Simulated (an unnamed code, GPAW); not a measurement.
# Optical response of a layer of PdS2 (model structure), part 2 of 2

Aim: how much light one layer of PdS2 (model structure) absorbs, and at which energies. The structure is a model built here, which may or may not match a known phase. The cell is first relaxed with the unnamed code.

GPAW 26.7.0; DFT, PBE, plane-wave PAW (GPAW data sets), scalar-relativistic, RPA, optical limit.

So far: The structure; Relaxation.

## (3) Ground state

First the ground state: is it a metal or has it a gap?

This step: DFT, PBE, plane-wave PAW (GPAW data sets), scalar-relativistic, ground state (GPAW 26.7.0).

The cell differs from the one that the last finished run ended in (c 28.711 → 18.360 Å).

Input file gs.py:

```python
from ase import Atoms
from ase.dft.bandgap import bandgap
from gpaw import GPAW, PW, FermiDirac

atoms = Atoms(['Pd', 'S', 'S'],
              cell=[[3.551892145605, 0.000000005944, 0.000000000000],
                    [1.775946067654, 3.076028832568, 0.000000000000],
                    [0.000000000000, 0.000000000000, 18.360152070000]],
              scaled_positions=[[0.333333333333, 0.333333333333, 0.500000000000],
                                [0.000000000000, 0.000000000000, 0.567597189100],
                                [0.666666666667, 0.666666666667, 0.432402810900]],
              pbc=[True, True, False])
atoms.calc = GPAW(mode=PW(400), xc='PBE', kpts={'size': (7, 7, 1), 'gamma': True},
                  occupations=FermiDirac(0.05), maxiter=150, txt='gs.txt')
print('energy (eV)', atoms.get_potential_energy())
print('Fermi level (eV)', atoms.calc.get_fermi_level())
print('valence electrons', atoms.calc.get_number_of_electrons())
print('gap (eV)', bandgap(atoms.calc, output=None)[0])
print('direct gap (eV)', bandgap(atoms.calc, direct=True, output=None)[0])
atoms.calc.write('gs.gpw')
```

On the command line:

```
$ OMP_NUM_THREADS=1 python gs.py
```

Numbers of over 12 decimals in the logs are rounded to 6 here.

Log:

```text
__  _  _
 | _ |_)|_||  |
 |__||  | ||/\| - 26.7.0

Versions:
  Python: 3.12.14
  ASE:    3.29.0
  Numpy:  2.5.5
  Scipy:  1.18.1
  Libxc:  7.0.0

Input parameters:
  mode=PW(ecut=400.0),
  kpts=MonkhorstPack(size=(7, 7, 1), gamma=True),
  maxiter=150,
  occupations=Occupations(name='fermi-dirac', width=0.05, fixmagmom=False),
  xc=XC(name='PBE')

Diagonalizing LCAO Hamiltonian
Converting LCAO to pw mode

       S
            Pd
                  S

Atoms  # Å, Bohr magnetons
|   | symbol |        x |        y |         z |    initial magnetic moments |
| 0 |     Pd | 1.775946 | 1.025343 |  9.180076 | ( 0.0000,  0.0000,  0.0000) |
| 1 |      S | 0.000000 | 0.000000 | 10.421171 | ( 0.0000,  0.0000,  0.0000) |
| 2 |      S | 3.551892 | 2.050686 |  7.938981 | ( 0.0000,  0.0000,  0.0000) |

Unit cell  # Å
| periodic |        x |        y |         z |   lengths |    angles |
|      yes | 3.551892 | 0.000000 |  0.000000 |  3.551892 | 90.000000 |
|      yes | 1.775946 | 3.076029 |  0.000000 |  3.551892 | 90.000000 |
|       no | 0.000000 | 0.000000 | 18.360152 | 18.360152 | 60.000000 |

Number of symmetries: 6
Symmetry operations  # r_c * U_cc + t_c -> r_c
|   | kind |            matrix            |
| 0 |  E   |  1, 0, 0,  0, 1, 0,  0, 0, 1 |
| 1 |  σ   |  1,-1, 0,  0,-1, 0,  0, 0, 1 |
| 2 |  σ   |  0, 1, 0,  1, 0, 0,  0, 0, 1 |
| 3 |  C3  |  0,-1, 0,  1,-1, 0,  0, 0, 1 |
| 4 |  C3  | -1, 1, 0, -1, 0, 0,  0, 0, 1 |
| 5 |  σ   | -1, 0, 0, -1, 1, 0,  0, 0, 1 |

BZ-sampling:
  Number of BZ points: 49
  Number of IBZ points: 8

  Monkhorst-Pack size: [7, 7, 1]
  Monkhorst-Pack shift: [0, 0, 0]

K-points  # in reciprocal-cell coordinates
|   |                                coordinates |     weight |
| 0 | (  0.00000000,   0.00000000,   0.00000000) | 0.02040816 |
| 1 | (  0.14285714,   0.14285714,   0.00000000) | 0.12244898 |
| 2 | (  0.28571429,   0.14285714,   0.00000000) | 0.12244898 |
| 3 | (  0.28571429,   0.28571429,   0.00000000) | 0.12244898 |
| 4 | (  0.42857143,  -0.28571429,   0.00000000) | 0.12244898 |
| 5 | (  0.42857143,  -0.14285714,   0.00000000) | 0.12244898 |
| 6 | (  0.42857143,   0.28571429,   0.00000000) | 0.24489796 |
| 7 | (  0.42857143,   0.42857143,   0.00000000) | 0.12244898 |

Plane wave coefficients: 3661
Cutoff: 400.0 eV

Spin-components: 1 (collinear spins)
Bands:           20
Projectors:      16
Spin-degeneracy: 2
Datatype:        complex128

Parallelization:
  kpt:    1
  domain: 1
  band:   1

Density:
  Valence electrons: 28.0
  Components: 1
  Grid points: [18 18 90]
  Charge: 0.0  # |e|

Potential:
  Grid points: [18 18 90]

species:
  Pd:
    name:    Palladium
    id:
    Z:       46.0
    valence: 16
    core:    30
    charge:  0.0  # [|e|]
    compensation charges:
      type: gauss
      rc: 0.38  # [Å]
      lmax: 2
    cutoffs:
      filter: 2.38  # [Å]
      core: 2.28  # [Å]
    projectors
    | kind |    occ | energy [eV] | rcut [Å] |
    |   5s |  0.000 |      -3.315 |    1.228 |
    |   4p |  6.000 |     -51.209 |    1.360 |
    |   5p |  0.000 |      -0.314 |    1.360 |
    |   4d | 10.000 |      -4.047 |    1.228 |
    |    s |        |      23.896 |    1.228 |
    |    d |        |      23.165 |    1.228 |

    Using partial waves for Pd as LCAO basis

  S:
    name:    Sulfur
    id:
    Z:       16.0
    valence: 6
    core:    10
    charge:  0.0  # [|e|]
    compensation charges:
      type: gauss
      rc: 0.24  # [Å]
      lmax: 2
    cutoffs:
      filter: 1.77  # [Å]
      core: 1.66  # [Å]
    projectors
    | kind |    occ | energy [eV] | rcut [Å] |
    |   3s |  2.000 |     -17.254 |    0.974 |
    |   3p |  4.000 |      -7.008 |    0.979 |
    |    s |        |       9.957 |    0.974 |
    |    p |        |      20.203 |    0.979 |
    |    d |        |       0.000 |    0.900 |

    Using partial waves for S as LCAO basis

Reference energy: -158942.730513  # eV

eigensolver:
  PPCG
  Converge bands: occupied
  niter=2

density mixing:
  MSR1-Mixer
  Pratt-step length: 0.05
  Maximum mixing coefficient: 0.75
  Old densities: 10
  SVD Regularization: 0.005
  Good broyden scale: 1.0
  Trust region scale: 1.0
  Backstep threshold: 4.0
  History deletion threshold: 6.0
  Fourier metric: weight=20.0, sigma=0.015

occupation numbers:
  Fermi-Dirac:
    width: 0.0500  # eV

poisson solver:
  ecut: 3200.0  # eV

xc functional:
  name: PBE with 2 nearest neighbor stencil

convergence criteria:
- Maximum [total energy] change in last 3 cyles: 0.0005 eV / valence electron
- Maximum integral of absolute [dens]ity change: 0.0001 electrons / valence electron
- Maximum integral of absolute [eigenst]ate change: 4e-08 eV^2 / valence electron
maximum number of iterations: 150

SCF iterations
|iter     |      energy | eigst |  dens |
|iter:   1||  -18.120576 | +0.49 |       |
|iter:   2||  -15.550087 | -0.65 | -0.79 |
|iter:   3||  -12.630408 | -0.07 | -0.90 |
|iter:   4||  -12.542728 | -1.35 | -1.55 |
|iter:   5||  -12.510795 | -2.19 | -1.71 |
|iter:   6||  -12.510404 | -3.00 | -2.57 |
|iter:   7||  -12.510477c| -3.39 | -3.22 |
|iter:   8||  -12.510503c| -3.94 | -3.70 |
|iter:   9||  -12.510511c| -4.30 | -4.28c|
|iter:  10||  -12.510514c| -4.75 | -4.73c|
|iter:  11||  -12.510515c| -5.09 | -5.16c|
|iter:  12||  -12.510515c| -5.54 | -5.44c|
|iter:  13||  -12.510515c| -5.88 | -5.79c|
|iter:  14||  -12.510515c| -6.39 | -5.78c|
|iter:  15||  -12.510515c| -6.87 | -6.05c|
|iter:  16||  -12.510515c| -7.36 | -6.32c|
|iter:  17||  -12.510515c| -7.71c| -6.69c|

Converged in 17 steps
Energy contributions relative to reference atoms: (reference = -158942.730513)

Energy contributions:
  Kinetic:          -0.604133
  Coulomb:          -6.077803
  Zero:              0.070688
  External:          0.000000
  Xc:               -5.899268
  Entropy:          -0.000001
  Spinorbit:         0.000000
  ----------------------------
  Free energy:     -12.510516
  Extrapolated:    -12.510515

dipole moment: (-17.541914, -10.127829, 0.000001)  # |e|*Ang

Fermi level: -2.351
Eigenvalues  # (at kpt = [0.000, 0.000, 0.000])
| band index |      eig [eV] | occ [0-2] |
|          0 |       -53.786 |     2.000 |
|        ... |               |           |
|          6 |        -8.098 |     2.000 |
|          7 |        -7.863 |     2.000 |
|          8 |        -5.939 |     2.000 |
|          9 |        -5.939 |     2.000 |
|         10 |        -3.920 |     2.000 |
|         11 |        -3.553 |     2.000 |
|         12 |        -3.029 |     2.000 |
|         13 |        -3.029 |     2.000 |
|         14 |        -0.469 |     0.000 |
|         15 |        -0.469 |     0.000 |
|         16 |         2.590 |     0.000 |
|         17 |         2.930 |     0.000 |
|         18 |         3.457 |     0.000 |
|         19 |         3.635 |     0.000 |

Gap: 1.353 eV
Transition (v -> c):
  (s=0, k=0, n=13, [0.00, 0.00, 0.00]) -> (s=0, k=3, n=14, [0.29, 0.29, 0.00])
Direct/indirect transitions are different
Direct gap: 1.546 eV
Transition at: (s=0, k=2, n=13, [0.29, 0.14, 0.00])
vacuum-level: 3.328  # V

--- standard output ---
energy (eV) -12.510515
Fermi level (eV) -2.350680
valence electrons 28.0
gap (eV) 1.353302
direct gap (eV) 1.545764
```

This step gave:

| Quantity | Value |
| --- | --- |
| energy | -12.51 eV |
| Fermi energy | -2.351 eV |
| gap on the k-mesh | 1.353 eV |
| direct gap on the mesh | 1.546 eV |
| electrons | 28 |

There is a gap, 1.35 eV on this mesh (points off the mesh can give less), so no carriers' term is needed.

## (4) Bands for the response

At the fixed density, many empty bands are solved on the mesh of the response, since the spectrum sums over them.

This step: DFT, PBE, plane-wave PAW (GPAW data sets), scalar-relativistic, bands at fixed density (GPAW 26.7.0).

Input file nscf.py:

```python
from ase.dft.bandgap import bandgap
from gpaw import GPAW, FermiDirac

calc = GPAW('gs.gpw').fixed_density(kpts={'size': (24, 24, 1), 'gamma': True}, nbands=55, convergence={'bands': 49},
                                    occupations=FermiDirac(0.001), txt='nscf.txt')
print('gap (eV)', bandgap(calc, output=None)[0])
print('direct gap (eV)', bandgap(calc, direct=True, output=None)[0])
print('top band over the Fermi level (eV)', min(calc.get_eigenvalues(kpt=k)[48] for k in range(len(calc.get_ibz_k_points()))) - calc.get_fermi_level())
calc.write('full.gpw', mode='all')
```

On the command line:

```
$ OMP_NUM_THREADS=1 python nscf.py
```

Log:

```text
Diagonalizing LCAO Hamiltonian
Converting LCAO to pw mode
convergence criteria:
- Maximum integral of absolute [eigenst]ate change: 4e-08 eV^2 / valence electron
maximum number of iterations: 150

SCF iterations
|iter     |      energy | eigst |  dens |
|iter:   1||             | +3.37 |       |
|iter:   2||             | +2.07 |       |
|iter:   3||             | +1.22 |       |
|iter:   4||             | +0.14 |       |
|iter:   5||             | -0.68 |       |
|iter:   6||             | -1.56 |       |
|iter:   7||             | -2.14 |       |
|iter:   8||             | -2.73 |       |
|iter:   9||             | -3.08 |       |
|iter:  10||             | -3.46 |       |
|iter:  11||             | -3.76 |       |
|iter:  12||             | -4.08 |       |
|iter:  13||             | -4.37 |       |
|iter:  14||             | -4.70 |       |
|iter:  15||             | -4.98 |       |
|iter:  16||             | -5.29 |       |
[...]
|iter:  24||             | -6.68 |       |
|iter:  25||             | -6.82 |       |
|iter:  26||             | -6.93 |       |
|iter:  27||             | -7.04 |       |
|iter:  28||             | -7.13 |       |
|iter:  29||             | -7.22 |       |
|iter:  30||             | -7.30 |       |
|iter:  31||             | -7.37 |       |
|iter:  32||             | -7.44c|       |
SCF steps: 32
  __  _  _
 | _ |_)|_||  |
 |__||  | ||/\| - 26.7.0

Versions:
  Python: 3.12.14
  ASE:    3.29.0
  Numpy:  2.5.5
  Scipy:  1.18.1
  Libxc:  7.0.0

Input parameters:
  mode=PW(ecut=400.0),
  convergence={'bands': 49},
  gpts=array([18, 18, 90]),
  kpts=MonkhorstPack(size=(24, 24, 1), gamma=True),
  maxiter=150,
  nbands=55,
  occupations=Occupations(name='fermi-dirac', width=0.001, fixmagmom=False),
  parallel={},
  xc=XC(name='PBE')

--- standard output ---
gap (eV) 1.245053
direct gap (eV) 1.370112
top band over the Fermi level (eV) 18.521731
```

This step gave:

* gap on the k-mesh: 1.245 eV
* direct gap on the mesh: 1.370 eV

## (5) Dielectric function, RPA

Transitions between filled and empty bands, summed over the zone, give the optical response, so mesh, band count and broadening shape it.

The induced potential is part of this response.

This step: DFT, PBE, plane-wave PAW (GPAW data sets), scalar-relativistic, RPA, optical limit (GPAW 26.7.0).

Input file df.py:

```python
from gpaw.response.df import DielectricFunction

df = DielectricFunction('full.gpw', frequencies={'type': 'nonlinear', 'domega0': 0.03, 'omega2': 8},
                        ecut=50,
                        eta=0.15,
                        nbands=49,
                        truncation='2D',
                        txt='df.txt')
for direction in ['x', 'z']:
    df.get_polarizability(xc='RPA', direction=direction, filename=f'df_{direction}.csv')
```

On the command line:

```
$ OMP_NUM_THREADS=1 python df.py
```

Log:

```text
Using integrator: PointIntegrator
NonLinearFrequencyDescriptor(from 0.000 to 72.933 eV, 510 points)
Nonperiodic BCs:  [False False  True]
Using integrator: PointIntegrator
NonLinearFrequencyDescriptor(from 0.000 to 72.933 eV, 510 points)
Nonperiodic BCs:  [False False  True]

Calculating chi0 body with:
    Ground state adapter containing:
    Number of spins: 1
    Number of kpoints: 576
    Number of irreducible kpoints: 61
    Number of completely occupied states: 14
    Number of partially occupied states: 14

    Linear response parametrization:
    q_c: [0.0, 0.0, 0.0]
    Number of frequency points: 510
    Planewave cutoff: 50.0
    Number of bands: 49
    Number of planewaves: 153
    Broadening (eta): 0.15

Integrating chi0 body.

Symmetries of q_c:
    Direct symmetries (Uq -> q): 6
    Indirect symmetries (TUq -> q): 6
In total 12 allowed symmetries.

61 groups of equivalent kpoints. 89.409722% reduction.

Integral kind: spectral function

Calculating chi0 optical extensions with:
    Ground state adapter containing:
    Number of spins: 1
    Number of kpoints: 576
    Number of irreducible kpoints: 61
    Number of completely occupied states: 14
    Number of partially occupied states: 14

    Linear response parametrization:
    Number of frequency points: 510
    Planewave cutoff: 50.0
    Number of bands: 49
    Number of planewaves: 153
    Broadening (eta): 0.15
Integrating chi0 head and wings.

Symmetries of q_c:
    Direct symmetries (Uq -> q): 6
    Indirect symmetries (TUq -> q): 6
In total 12 allowed symmetries.

61 groups of equivalent kpoints. 89.409722% reduction.

Integral kind: spectral function wings
```

This step gave:

| Item | Value |
| --- | --- |
| static polarisability along x | 7.428 Å |
| strongest absorbance peak | 1.783 eV |
| peak absorbance | 11.64 % |

The absorbance of the free sheet, E ∥ x has structure finer than the step of the table below, so its rows give means over 0.5 eV, whole bins alone (the curve runs from 0 to 18.5 eV). Peaks (eV: height): 1.77: 11.6, 2.51: 11.2, 8.64: 10.3, 12.26: 10.3.

Values under the direct gap are tails of Lorentzian lines. The absorbance of the free sheet, E ∥ x by photon energy; means over each step:

```
photon energy (eV)  absorbance of the free sheet, E ∥ x (%)
               0.5                                    0.116
               1.0                                     1.01
               1.5                                     7.91
               2.0                                     10.7
               2.5                                     10.8
               3.0                                     9.73
               3.5                                     9.14
               4.0                                     5.77
               4.5                                     4.33
               5.0                                     4.13
               5.5                                     4.26
               6.0                                     3.78
               6.5                                     4.24
               7.0                                     4.66
               7.5                                     6.17
               8.0                                     8.32
               8.5                                     9.75
               9.0                                     8.61
               9.5                                     5.84
              10.0                                     6.03
              10.5                                     6.50
              11.0                                     6.85
              11.5                                     7.00
              12.0                                     8.73
              12.5                                     9.09
              13.0                                     7.06
              13.5                                     6.46
              14.0                                     5.42
              14.5                                     5.05
              15.0                                     5.31
              15.5                                     5.17
              16.0                                     5.14
              16.5                                     5.06
              17.0                                     4.75
              17.5                                     4.47
              18.0                                     4.07
```

Values under the direct gap are tails of Lorentzian lines. Im polarisability per area against photon energy; read off at these points:

```
photon energy (eV)  E ∥ x (Å)  E ∥ z (Å)
              0.00          0          0
              0.50      0.310     8.8e-4
              1.00       1.24    0.00227
              1.50       9.55    0.00772
              1.73       11.9     0.0178
              2.00       9.44     0.0333
              2.50       7.95     0.0461
              3.00       5.46     0.0363
              3.50       4.64     0.0502
              4.00       2.39     0.0729
              4.50       1.51     0.0260
              5.00       1.30     0.0164
              5.50       1.33     0.0216
              6.00       1.00     0.0652
              6.50       1.06      0.121
              7.00       1.08      0.102
              7.50       1.34      0.154
              8.00       1.78      0.160
              8.50       2.02      0.136
              8.64       2.09      0.125
              9.00       1.68      0.115
              9.50      0.985      0.106
             10.00       1.01      0.113
             10.50       1.04      0.117
             11.00       1.07      0.136
             11.50       1.00      0.140
             12.00       1.22      0.148
             12.50       1.27      0.156
             13.00      0.931      0.212
             13.50      0.812      0.219
             14.00      0.635      0.219
             14.50      0.574      0.249
             15.00      0.593      0.229
             15.50      0.549      0.204
             16.00      0.531      0.223
             16.50      0.507      0.226
             17.00      0.459      0.247
             17.50      0.418      0.307
             18.00      0.372      0.371
             18.50      0.331      0.372
```

The Re polarisability per area by photon energy:

```
photon energy (eV)  E ∥ x (Å)  E ∥ z (Å)
               0.0       7.43      0.353
               0.5       7.88      0.354
               1.0       9.88      0.359
               1.5       11.1      0.371
               2.0       1.76      0.376
               2.5      0.485      0.349
               3.0     -0.961      0.361
               3.5      -2.26      0.362
               4.0      -2.10      0.338
               4.5      -1.01      0.322
               5.0     -0.844      0.359
               5.5     -0.346      0.389
               6.0     -0.245      0.428
               6.5     0.0712      0.393
               7.0      0.280      0.388
               7.5      0.572      0.396
               8.0      0.309      0.339
               8.5    -0.0406      0.313
               9.0     -0.714      0.323
               9.5     -0.597      0.330
              10.0     -0.261      0.358
              10.5     -0.283      0.359
              11.0     -0.264      0.369
              11.5     -0.220      0.386
              12.0     -0.179      0.369
              12.5     -0.740      0.411
              13.0     -0.709      0.404
              13.5     -0.678      0.353
              14.0     -0.693      0.381
              14.5     -0.542      0.355
              15.0     -0.509      0.330
              15.5     -0.518      0.355
              16.0     -0.494      0.374
              16.5     -0.526      0.385
              17.0     -0.526      0.429
              17.5     -0.521      0.469
              18.0     -0.519      0.404
              18.5     -0.488      0.375
```

## (6) Outcome

| Quantity | Value |
| --- | --- |
| static polarisability along x | 7.43 Å |
| strongest absorbance peak | 1.78 eV |
| peak absorbance | 11.6 % |

What this shows: At this level (PBE, RPA) the PdS2 sheet has a static in-plane polarisability of 7.43 Å and absorbs 9.9 % of green light at normal incidence. In the base run the highest peak of the absorbance is 11.6 % of normally incident light, at 1.78 eV (E ∥ x, up to 19 eV). On the mesh the gap is 1.25 eV and the least direct gap 1.37 eV, so on this mesh the band edges lie at different points. Excitons and phonon-assisted transitions are missing; PBE gaps are as a rule too small, which pulls the onset down and the polarisability up. The sum runs over mesh points, so small or evenly spaced maxima can still be ripples of the mesh. The curves end at 19 eV, about where the summed bands run out. GPAW gives the polarisability directly, with the Coulomb interaction cut off across the sheet. In this version of GPAW the matrix elements of the optical limit are incomplete, which can lower ε − 1 by up to a tenth where first-row anions or d states rule, and shift it by more in d metals.

[Machine, clock and banner lines and Python warnings are left out of the logs.]

[Logs are printed without paths, hosts, clocks, repeated set-up lines and the standing remarks that a program may print on its own settings, such as how far it seeks lower states.]

[Hosts, paths, dates, database ids (printed as entryN), source tags and the programs' standing remarks are cut or masked in the printed files.]
